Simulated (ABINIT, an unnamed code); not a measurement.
Two runs on AlBO3 (R-3c).

The structure is trigonal, space group R-3c (No. 167). The conventional cell has a = 4.464 Å, b = 4.464 Å, c = 13.745 Å, α = 90.00°, β = 90.00°, γ = 120.00°. Nearest to Al lie 6 O at 1.92 Å. B has 3 O at 1.38 Å nearest. O has 1 B at 1.38 Å and 2 Al at 1.92 Å nearest. Farther neighbours and most contacts between anions are not listed.

```xyz
10
Lattice="2.2319 1.2886 4.5817 -2.2319 1.2886 4.5817 0.0000 -2.5772 4.5817" Properties=species:S:1:pos:R:3 pbc="T T T"
Al    0.0000    0.0000    0.0000
Al    0.0000    0.0000    6.8725
B     0.0000    0.0000    3.4363
B     0.0000    0.0000   10.3088
O     0.8525    1.2886    8.0179
O    -1.5422    0.0940    8.0179
O     0.6897   -1.3826    8.0179
O    -0.8525   -1.2886    5.7271
O     1.5422   -0.0940    5.7271
O    -0.6897    1.3826    5.7271
```

The cell and positions come from the Crystallography Open Database and are kept as given unless a step says otherwise.

The first (ABINIT, G0W0 on PBEsol, norm-conserving files, 4×4×4 mesh, 120 bands, screening to 141.5 eV, Godby-Needs plasmon pole) moved the gap on the mesh from 5.83 eV to 8.42 eV.

Q: What gap does the second give (unnamed code, G0W0 on PBEsol, PAW, 4×4×4 mesh, 120 bands, screening to 141.5 eV, contour deformation)?

8.50 eV, that is +0.07 eV from the first. These two treatments agree here; that need not hold for other pole counts or grids.

In the G0W0 run levels were corrected at 2 k points alone, so a gap called «on the mesh» is the least over those, and an edge elsewhere would be missed.

Wall times in the study that this comes from, which may hold more runs than are used here (PBEsol, AlBO3, 10 atoms), on shared hosts:

| program | run | k-mesh | cutoff | bands | empty bands | screening cutoff | frequencies | hardware | wall time |
| --- | --- | --- | --- | --- | --- | --- | --- | --- | --- |
| unnamed code | G0W0 | 4×4×4 | 420 eV | – | 96 | 141.5 eV | contour deformation | 8 threads of Arm Neoverse V1 | 20 s |

Each time is that of one step. Some steps read the files of earlier runs, which need not all be listed here.

[Paths, hosts, dates, memory and timing lines, banners, echoed tables and standing remarks are left out of the program output.]

[Logs are printed without paths, hosts, clocks, repeated set-up lines and the standing remarks that a program may print on its own settings, such as how far it seeks lower states.]

[Runs of the session that timed out or met a known fault of the program may be left out.]

[Hosts, paths, dates, database ids (printed as entryN), source tags and the programs' standing remarks are cut or masked in the printed files.]

[G0W0 gaps are taken among the corrected bands and points alone; a level outside them can change the order at an edge.]

[Where the unnamed code stands beside ABINIT at settings called matched, ABINIT's density can come from a denser mesh and the files from another edition; pairs whose starting gaps differed by over 0.03 eV were left out, so agreement reads better than it is.]
